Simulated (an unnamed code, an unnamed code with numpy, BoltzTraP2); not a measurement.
# Carriers in N, part 3 of 4

How do electrons and holes move in N? Find the band edges, their curvature and the transport coefficients against doping.

unnamed code; DFT LDA, scalar-relativistic, plane waves, PAW.

So far, gap on the ground-state mesh (eV): step 2 (a first look on a coarse mesh) 6.90; step 3 (rough relaxation) 6.68; step 4 (relaxing the structure) 6.37; step 6 (tighter thresholds) 6.41; step 10 (curvature at the band edges) 6.41.

### 11. Boltzmann transport at constant relaxation time

The bands are interpolated by star functions and summed on a fine mesh. With rigid bands and one relaxation time τ, the Seebeck coefficient is free of τ and the conductivities scale with it.

This step: DFT LDA, scalar-relativistic, plane waves, PAW (unnamed code with numpy post-processing).

Numbers from this step:

```
hole density-of-states mass at 300 K     : 9.17 m_e, all valleys
electron density-of-states mass at 300 K : 6.43 m_e, all valleys; rough where light
gap used                                 : 6.399 eV
```

Rigid bands, constant relaxation time; rows that the mesh does not resolve are left out; y agrees with x. Transport, by row, the first 40 of 48 rows:

| T (K) | doping (cm^-3, + holes) | mu - E_VBM (eV) | S x (uV/K) | S z (uV/K) | sigma/tau x (1/(Ω m s)) | sigma/tau z (1/(Ω m s)) | kappa_e/tau x (W/(m K s)) | kappa_e/tau z (W/(m K s)) | S² sigma/tau x (W/(m K² s)) | S² sigma/tau z (W/(m K² s)) | R_H, B along z (cm³/C) | Lorenz number (1e-8 V²/K²) | conductivity mass (m_e) | minority/majority carriers | mean S with tau ~ 1/DOS (uV/K) |
| --- | --- | --- | --- | --- | --- | --- | --- | --- | --- | --- | --- | --- | --- | --- | --- |
| 300 | -1.00e21 | 6.445 | -131.5 | -134.9 | 9.97e18 | 2.77e19 | 5.18e13 | 1.34e14 | 1.72e11 | 5.05e11 | 5.88e-4 | 1.66 | 1.77 | 3.80e-109 | -132.1 |
| 300 | -3.00e20 | 6.397 | -230.4 | -239.2 | 3.08e18 | 8.21e18 | 1.44e13 | 3.64e13 | 1.63e11 | 4.69e11 | 1.53e-4 | 1.51 | 1.77 | 7.90e-108 | -227.4 |
| 300 | -1.00e20 | 6.364 | -323.3 | -333.9 | 1.04e18 | 2.72e18 | 4.72e12 | 1.18e13 | 1.09e11 | 3.03e11 | -0.00139 | 1.48 | 1.76 | 8.40e-107 | -317 |
| 300 | -3.00e19 | 6.332 | -426.4 | -437.7 | 3.13e17 | 8.12e17 | 1.41e12 | 3.52e12 | 5.69e10 | 1.56e11 | -0.00691 | 1.47 | 1.76 | 9.90e-106 | -418.4 |
| 300 | -1.00e19 | 6.303 | -520.9 | -532.3 | 1.04e17 | 2.70e17 | 4.68e11 | 1.17e12 | 2.83e10 | 7.67e10 | -0.0227 | 1.46 | 1.76 | 9.10e-105 | -512.4 |
| 300 | -3.00e18 | 6.272 | -624.6 | -636.1 | 3.14e16 | 8.11e16 | 1.40e11 | 3.50e11 | 1.22e10 | 3.28e10 | -0.0781 | 1.46 | 1.76 | 1.00e-103 | -615.9 |
| 300 | -1.00e18 | 6.243 | -719.2 | -730.8 | 1.04e16 | 2.70e16 | 4.68e10 | 1.17e11 | 5.41e9 | 1.44e10 | -0.236 | 1.46 | 1.76 | 9.10e-103 | -710.5 |
| 300 | -1.00e17 | 6.184 | -917.6 | -929.2 | 1.04e15 | 2.70e15 | 4.68e9 | 1.17e10 | 8.80e8 | 2.33e9 | -2.37 | 1.46 | 1.76 | 9.20e-101 | -908.9 |
| 300 | 1.00e17 | 0.2288 | 959.9 | 938.3 | 1.78e14 | 2.90e15 | 8.74e8 | 1.28e10 | 1.64e8 | 2.56e9 | 66.3 | 1.49 | 2.59 | 9.20e-101 | 925.9 |
| 300 | 1.00e18 | 0.1692 | 761.5 | 739.9 | 1.78e15 | 2.90e16 | 8.74e9 | 1.28e11 | 1.03e9 | 1.59e10 | 6.63 | 1.49 | 2.59 | 9.20e-103 | 727.4 |
| 300 | 3.00e18 | 0.1408 | 666.8 | 645.3 | 5.35e15 | 8.71e16 | 2.62e10 | 3.85e11 | 2.38e9 | 3.63e10 | 2.21 | 1.49 | 2.59 | 1.00e-103 | 632.8 |
| 300 | 1.00e19 | 0.1095 | 563 | 541.5 | 1.79e16 | 2.90e17 | 8.76e10 | 1.29e12 | 5.66e9 | 8.52e10 | 0.663 | 1.49 | 2.59 | 9.10e-105 | 529 |
| 300 | 3.00e19 | 0.0807 | 468.2 | 446.8 | 5.37e16 | 8.72e17 | 2.64e11 | 3.87e12 | 1.18e10 | 1.74e11 | 0.221 | 1.5 | 2.59 | 1.00e-105 | 434.3 |
| 300 | 1.00e20 | 0.0483 | 364.1 | 343 | 1.81e17 | 2.91e18 | 8.94e11 | 1.31e13 | 2.40e10 | 3.42e11 | 0.066 | 1.51 | 2.58 | 8.50e-107 | 330.3 |
| 300 | 3.00e20 | 0.016 | 268.6 | 248.3 | 5.57e17 | 8.77e18 | 2.80e12 | 4.05e13 | 4.02e10 | 5.41e11 | 0.0218 | 1.55 | 2.57 | 8.20e-108 | 235.2 |
| 300 | 1.00e21 | -0.0295 | 164 | 146.1 | 2.00e18 | 2.94e19 | 1.07e13 | 1.49e14 | 5.37e10 | 6.26e11 | 0.00639 | 1.7 | 2.54 | 4.20e-109 | 131 |
| 600 | -1.00e21 | 6.419 | -187.7 | -185.1 | 9.60e18 | 2.62e19 | 8.96e13 | 2.35e14 | 3.38e11 | 8.96e11 | 0.00128 | 1.52 | 1.86 | 1.80e-54 | -183 |
| 600 | -3.00e20 | 6.341 | -290.4 | -289.8 | 2.92e18 | 7.94e18 | 2.55e13 | 6.58e13 | 2.47e11 | 6.67e11 | 0.00326 | 1.41 | 1.84 | 2.70e-53 | -285.9 |
| 600 | -1.00e20 | 6.28 | -384.8 | -384.9 | 9.79e17 | 2.65e18 | 8.39e12 | 2.15e13 | 1.45e11 | 3.93e11 | 0.00884 | 1.38 | 1.83 | 2.60e-52 | -380.2 |
| 600 | -3.00e19 | 6.217 | -488.4 | -488.8 | 2.94e17 | 7.97e17 | 2.50e12 | 6.41e12 | 7.02e10 | 1.90e11 | 0.0284 | 1.37 | 1.83 | 3.00e-51 | -483.7 |
| 600 | -1.00e19 | 6.16 | -583.1 | -583.5 | 9.82e16 | 2.66e17 | 8.33e11 | 2.13e12 | 3.34e10 | 9.04e10 | 0.0842 | 1.37 | 1.83 | 2.70e-50 | -578.4 |
| 600 | -3.00e18 | 6.097 | -686.8 | -687.3 | 2.94e16 | 7.97e16 | 2.50e11 | 6.39e11 | 1.39e10 | 3.76e10 | 0.279 | 1.37 | 1.83 | 3.00e-49 | -682.1 |
| 600 | -1.00e18 | 6.04 | -781.5 | -782 | 9.82e15 | 2.66e16 | 8.33e10 | 2.13e11 | 6.00e9 | 1.62e10 | 0.838 | 1.37 | 1.83 | 2.70e-48 | -776.8 |
| 600 | -1.00e17 | 5.921 | -979.9 | -980.4 | 9.82e14 | 2.66e15 | 8.33e9 | 2.13e10 | 9.43e8 | 2.55e9 | 8.37 | 1.37 | 1.83 | 2.70e-46 | -975.2 |
| 600 | 1.00e17 | 0.4971 | 1012 | 1001 | 1.95e14 | 2.74e15 | 1.49e9 | 2.45e10 | 2.00e8 | 2.75e9 | 55.7 | 1.47 | 2.7 | 2.70e-46 | 977.2 |
| 600 | 1.00e18 | 0.378 | 813.8 | 802.9 | 1.95e15 | 2.74e16 | 1.49e10 | 2.45e11 | 1.29e9 | 1.77e10 | 5.57 | 1.47 | 2.7 | 2.70e-48 | 778.8 |
| 600 | 3.00e18 | 0.3212 | 719.1 | 708.2 | 5.84e15 | 8.22e16 | 4.48e10 | 7.36e11 | 3.02e9 | 4.12e10 | 1.86 | 1.47 | 2.7 | 3.00e-49 | 684.1 |
| 600 | 1.00e19 | 0.2588 | 615.3 | 604.4 | 1.95e16 | 2.74e17 | 1.49e11 | 2.45e12 | 7.37e9 | 1.00e11 | 0.557 | 1.47 | 2.7 | 2.70e-50 | 580.4 |
| 600 | 3.00e19 | 0.2017 | 520.6 | 509.8 | 5.85e16 | 8.21e17 | 4.49e11 | 7.37e12 | 1.58e10 | 2.13e11 | 0.185 | 1.47 | 2.7 | 3.00e-51 | 485.7 |
| 600 | 1.00e20 | 0.1383 | 416.7 | 406.1 | 1.95e17 | 2.73e18 | 1.50e12 | 2.47e13 | 3.39e10 | 4.51e11 | 0.0554 | 1.48 | 2.71 | 2.70e-52 | 381.8 |
| 600 | 3.00e20 | 0.0783 | 321.5 | 311.8 | 5.88e17 | 8.17e18 | 4.55e12 | 7.51e13 | 6.08e10 | 7.94e11 | 0.0183 | 1.5 | 2.71 | 2.80e-53 | 287 |
| 600 | 1.00e21 | 0.0045 | 216.5 | 209.7 | 1.98e18 | 2.67e19 | 1.57e13 | 2.61e14 | 9.28e10 | 1.18e12 | 0.00524 | 1.59 | 2.75 | 2.00e-54 | 183.2 |
| 900 | -1.00e21 | 6.38 | -220.6 | -219.2 | 9.25e18 | 2.49e19 | 1.21e14 | 3.32e14 | 4.50e11 | 1.20e12 | 0.00188 | 1.47 | 1.95 | 4.60e-36 | -217 |
| 900 | -3.00e20 | 6.272 | -324.1 | -322.9 | 2.81e18 | 7.58e18 | 3.52e13 | 9.54e13 | 2.95e11 | 7.91e11 | 0.00548 | 1.4 | 1.92 | 6.20e-35 | -320.2 |
| 900 | -1.00e20 | 6.183 | -418.7 | -417.7 | 9.40e17 | 2.54e18 | 1.16e13 | 3.14e13 | 1.65e11 | 4.42e11 | 0.0158 | 1.37 | 1.91 | 5.90e-34 | -414.8 |
| 900 | -3.00e19 | 6.088 | -522.4 | -521.5 | 2.82e17 | 7.62e17 | 3.47e12 | 9.37e12 | 7.71e10 | 2.07e11 | 0.0517 | 1.37 | 1.91 | 6.60e-33 | -518.5 |
| 900 | -1.00e19 | 6.002 | -617.1 | -616.1 | 9.42e16 | 2.54e17 | 1.16e12 | 3.12e12 | 3.59e10 | 9.64e10 | 0.155 | 1.36 | 1.91 | 6.00e-32 | -613.1 |
| 900 | -3.00e18 | 5.909 | -720.8 | -719.9 | 2.83e16 | 7.62e16 | 3.47e11 | 9.35e11 | 1.47e10 | 3.95e10 | 0.514 | 1.36 | 1.91 | 6.70e-31 | -716.9 |
| 900 | -1.00e18 | 5.824 | -815.5 | -814.6 | 9.42e15 | 2.54e16 | 1.16e11 | 3.12e11 | 6.26e9 | 1.69e10 | 1.54 | 1.36 | 1.91 | 6.00e-30 | -811.6 |
| 900 | -1.00e17 | 5.645 | -1014 | -1013 | 9.42e14 | 2.54e15 | 1.16e10 | 3.12e10 | 9.68e8 | 2.61e9 | 15.4 | 1.36 | 1.91 | 6.00e-28 | -1010 |

Mean of the diagonal. Table of Seebeck coefficient by p-type doping:

| p-type doping (cm^-3) | 300 K (μV/K) | 600 K (μV/K) | 900 K (μV/K) |
| --- | --- | --- | --- |
| 1.0e17 | 953 | 1009 | 1040 |
| 1.0e18 | 754 | 810 | 841 |
| 3.0e18 | 660 | 716 | 747 |
| 1.0e19 | 556 | 612 | 643 |
| 3.0e19 | 461 | 517 | 548 |
| 1.0e20 | 357 | 413 | 444 |
| 3.0e20 | 262 | 318 | 350 |
| 1.0e21 | 158 | 214 | 246 |

The density of states has structure finer than the step of the table below, so its rows give means over 0.5 eV, whole bins alone (the curve runs from -1.5 to 7.86 eV). Peaks (eV: height): -0.62: 6.84, -0.22: 4.52, 7.30: 7.21, 7.42: 6.59.

Density of states against energy, zero at the valence-band maximum; means over each step:

| energy (eV) | density of states (states/eV/cell) |
| --- | --- |
| -1.0 | 2.22 |
| -0.5 | 3.98 |
| 0.0 | 1.43 |
| 0.5 | 0 |
| 1.0 | 0 |
| 1.5 | 0 |
| 2.0 | 0 |
| 2.5 | 0 |
| 3.0 | 0 |
| 3.5 | 0 |
| 4.0 | 0 |
| 4.5 | 0 |
| 5.0 | 0 |
| 5.5 | 0 |
| 6.0 | 0 |
| 6.5 | 1.27 |
| 7.0 | 2.51 |
| 7.5 | 5.82 |

Settings: bands on 18×18×8 points, 1207 star functions (5 a point), sums on 108×108×48; no shift of the gap.

The thermal density-of-states mass of electrons, 6.4 mₑ, agrees with 5.8 mₑ from the curvature and the valley count.

### 12. The same bands in BoltzTraP2

BoltzTraP2 reads the same dense bands, as an independent check.

This step: DFT LDA, scalar-relativistic, plane waves, PAW; rigid bands, constant relaxation time (BoltzTraP2 26.3.1).

Started as:

```console
$ btp2 -vv -n 2 interpolate -m 5 -e -0.19 -E 0.19 boltztrap.boltztrap
$ btp2 -vv -n 2 integrate interpolation.bt2 200:900:200
```

Numbers of over 12 decimals in the logs are rounded to 6 here.

The program printed:

```text
[... loader messages cut ...]
INFO    │ successfully loaded a VASP calculation
INFO    │ Fermi energy: -0.039750
INFO    │ Number of independent second-order linear response tensors: 2
INFO    │ Nvalence (before BANDANA) = 20.0
INFO    │ BANDANA output
INFO    │ 4 -0.262995 -0.223555 True
INFO    │ 5 -0.256590 -0.223555 True
INFO    │ 6 -0.249736 -0.221984 True
INFO    │ 7 -0.244140 -0.221328 True
INFO    │ 8 -0.221498 -0.174101 True
INFO    │ 9 -0.186122 -0.157324 True
INFO    │ 10 0.077824 0.142474 True
INFO    │ 11 0.097823 0.142474 True
INFO    │ 12 0.112231 0.152176 True
INFO    │ 13 0.115040 0.153601 True
INFO    │ Nvalence (after BANDANA chops off low and high lying bands) = 12.0
INFO    │ there are 185 irreducible k points in the input
INFO    │ 925 irreducible k points have been requested
INFO    │ 24 unique rotations
INFO    │ 22200 total k points in the sphere
INFO    │ 1135 irreducible k points have been generated
INFO    │ the interpolation took 0.183 s
INFO    │ about to save the results to <dir>
INFO    │ saving the results took 0.0695 s
INFO    │ successfully loaded a BT2 calculation
INFO    │ Fermi energy: -0.039750
INFO    │ sucessfully loaded interpolation.bt2
INFO    │ rebuilding the bands took 0.401 s
INFO    │ computing the DOS took 0.237 s
INFO    │ smoothing the DOS took 0.00112 s
INFO    │ Temperatures: [200. 400. 600. 800.]
INFO    │ Fermi level from DFT: -0.039750
INFO    │ Refined Fermi level: -0.039809
INFO    │ Intrinsic chemical potential for each T: [-0.03980939 -0.03980939 -0.03980939 -0.03980939]
INFO    │ Chemical potentials: [-0.23970904 -0.23939249 -0.23907594 ...  0.12970171  0.13001826
INFO    │   0.13033481]
INFO    │ computing the FD moments took 0.728 s
INFO    │ trace output file: interpolation.trace
INFO    │ conductivity/seebeck output file: interpolation.condtens
INFO    │ Hall coefficient output file: interpolation.halltens
INFO    │ JSON output file: interpolation.btj
```

Run time: 5.7 s. Hardware: 2 threads of Arm Neoverse V1, shared host; peak memory 0.45 GiB; 6.2 s of CPU time.

(Part 3 of 4 ends here.)

[Launcher and loader lines and one remark on files are left out of these logs.]

[Logs are printed without paths, hosts, clocks, repeated set-up lines and the standing remarks that a program may print on its own settings, such as how far it seeks lower states.]

[Hosts, paths, dates, database ids (printed as entryN), source tags and the programs' standing remarks are cut or masked in the printed files.]
